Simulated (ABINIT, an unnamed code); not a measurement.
SiC (P6_3mc), treated twice.

```cif
data_structure
_symmetry_space_group_name_H-M 'P 1'
_symmetry_Int_Tables_number 1
_cell_length_a 3.0735
_cell_length_b 3.0735
_cell_length_c 5.0452
_cell_angle_alpha 90.000
_cell_angle_beta 90.000
_cell_angle_gamma 120.000
_cell_volume 41.27
loop_
_atom_site_label
_atom_site_type_symbol
_atom_site_fract_x
_atom_site_fract_y
_atom_site_fract_z
_atom_site_occupancy
Si1 Si 0.33333 0.66667 0.49960 1
Si2 Si 0.66667 0.33333 0.99960 1
C3 C 0.33333 0.66667 0.87540 1
C4 C 0.66667 0.33333 0.37540 1
```

The cell and positions are those that the Materials Project relaxed with its own functionals (PBE, PBE+U or r2SCAN), kept fixed.

The first (ABINIT, G0W0 on PBE, norm-conserving files, 6×6×4 mesh, 226 bands, screening to 247.6 eV, Godby-Needs plasmon pole) moved the gap on the mesh from 2.28 eV to 3.01 eV.

Question: What gap does the second give (ABINIT, G0W0 on PBE, norm-conserving files, 6×6×4 mesh, 226 bands, screening to 247.6 eV, von der Linden-Horsch plasmon pole)?

2.98 eV, that is −0.03 eV from the first. These two treatments agree here; that need not hold for other pole counts or grids.

In the G0W0 run levels were corrected at 3 k points alone, so a gap called «on the mesh» is the least over those, and an edge elsewhere would be missed.

Wall times in the study that this comes from, which may hold more runs than are used here (ABINIT, PBE, SiC, 4 atoms, k-mesh 6×6×4, cutoff 37 Ha), all on 8 MPI ranks of Arm Neoverse V1, shared host:

| run | bands | screening cutoff | frequencies | runs | wall time |
| --- | --- | --- | --- | --- | --- |
| SCF | – | – | – | 1 | 5.2 s |
| states at fixed density | 552 | – | – | 1 | 70 s |
| screening | 226 | 9.1 Ha | plasmon pole | 1 | 4.5 min |
| G0W0 self-energy | 226 | 9.1 Ha | plasmon pole | 2 | 31 to 77 s each |

Each time is that of one step. Some steps read the files of earlier runs, which need not all be listed here.

[Paths, hosts, dates, memory and timing lines, banners, echoed tables and standing remarks are left out of the program output.]

[Logs are printed without paths, hosts, clocks, repeated set-up lines and the standing remarks that a program may print on its own settings, such as how far it seeks lower states.]

[Runs of the session that timed out or met a known fault of the program may be left out.]

[Hosts, paths, dates, database ids (printed as entryN), source tags and the programs' standing remarks are cut or masked in the printed files.]

[G0W0 gaps are taken among the corrected bands and points alone; a level outside them can change the order at an edge.]

[Where the unnamed code stands beside ABINIT at settings called matched, ABINIT's density can come from a denser mesh and the files from another edition; pairs whose starting gaps differed by over 0.03 eV were left out, so agreement reads better than it is.]
